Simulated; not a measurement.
**Sn1-xHfxS2 sheet: energy of mixing**

What does it cost to mix the two end members?

Calculated with an electronic-structure code, PBEsol, PAW files of the set soft_1, cutoff 600 eV, Fermi–Dirac smearing 0.02 eV, k-mesh 5×5×2, no spin polarisation, no spin-orbit coupling.

Each composition is one ordered cell of the monolayer structure with 4 sites to fill (x is the share of Hf on the Sn sites), chosen so that its near-neighbour pairs are as close to random as the cell allows, with the vacuum held and the sheet relaxed in its plane. The cell at x = 0.25: a = 7.2843 Å, b = 7.2843 Å, c = 17.8985 Å, α = 90.00°, β = 90.00°, γ = 120.00°.

```
atom       x       y       z
  Hf  0.0000  0.0000  0.5000
  Sn  0.0000  0.5000  0.5000
  Sn  0.5000  0.0000  0.5000
  Sn  0.5000  0.5000  0.5000
   S  0.3309  0.1654  0.4176
   S  0.1654  0.3309  0.5824
   S  0.3333  0.6667  0.4184
   S  0.1654  0.8346  0.5824
   S  0.8346  0.1654  0.4176
   S  0.6667  0.3333  0.5816
   S  0.8346  0.6691  0.4176
   S  0.6691  0.8346  0.5824
```

```
   x  formula  space group  mixing energy for each mixed site (meV)
   0     SnS2        P-3m1                                      0.0
0.25  HfSn3S8        P-3m1                                    155.8
0.75  Hf3SnS8        P-3m1                                    147.0
   1     HfS2        P-3m1                                      0.0
```

**Question.** Fit the trend and give the value at x = 0.5, a row left out above.

The law is y = (1 − x) y0 + x y1 − b x(1 − x). With w = x(1 − x) and δ the distance of each inner row from the straight line, b = −Σδw/Σw².

| x | w | δ |
| --- | --- | --- |
| 0.25 | 0.1875 | 155.8 |
| 0.75 | 0.1875 | 147.0 |

Σδw = 56.78 and Σw² = 0.07031, so b = −807 meV. At x = 0.5 the law gives 201.9 meV. The run itself gives 192.7 meV, so the estimate misses by 9.2 meV, more than the largest misfit of the fitted rows (4.4 meV).

The interaction parameter of a regular solution is Ω = −b = 807 meV for each mixed site. It is positive, and Ω/2k_B = 4685 K is the top of the miscibility gap in that model, a rough figure that leaves out vibrations, ordering and substrate strain.

One small ordered cell stands for each composition, so a random alloy may differ.

Wall times in the study that this comes from, which may hold more runs than are used here (cutoff 600 eV), on shared hosts:

| run | level | formula | atoms | k-mesh | hardware | wall time |
| --- | --- | --- | --- | --- | --- | --- |
| cell relaxation and bands | PBEsol | SnS2 | 12 | 5×5×2 | 4 threads of Arm Neoverse V1 | 2.9 min |
| cell relaxation and bands | PBEsol | HfSn3S8 | 12 | 5×5×2 | 4 threads of Arm Neoverse V1 | 3.3 min |
| cell relaxation and bands | PBEsol | HfSnS4 | 12 | 5×5×2 | 4 threads of Arm Neoverse V2 | 4.7 min |
| cell relaxation | PBEsol | Hf3SnS8 | 12 | 5×5×2 | 4 threads of Arm Neoverse N1 | 5.1 min |
| cell relaxation and bands | PBEsol | HfS2 | 12 | 5×5×2 | 4 threads of Arm Neoverse V1 | 3.5 min |
| cell relaxation | PBE-D3(BJ) | HfS2 | 3 | 9×9×5 | 4 threads of Arm Neoverse V1 | 9.8 s |
| cell relaxation | PBE-D3(BJ) | SnS2 | 3 | 9×9×5 | 4 threads of Arm Neoverse V1 | 9.5 s |

[Logs are printed without paths, hosts, clocks, repeated set-up lines and the standing remarks that a program may print on its own settings, such as how far it seeks lower states.]
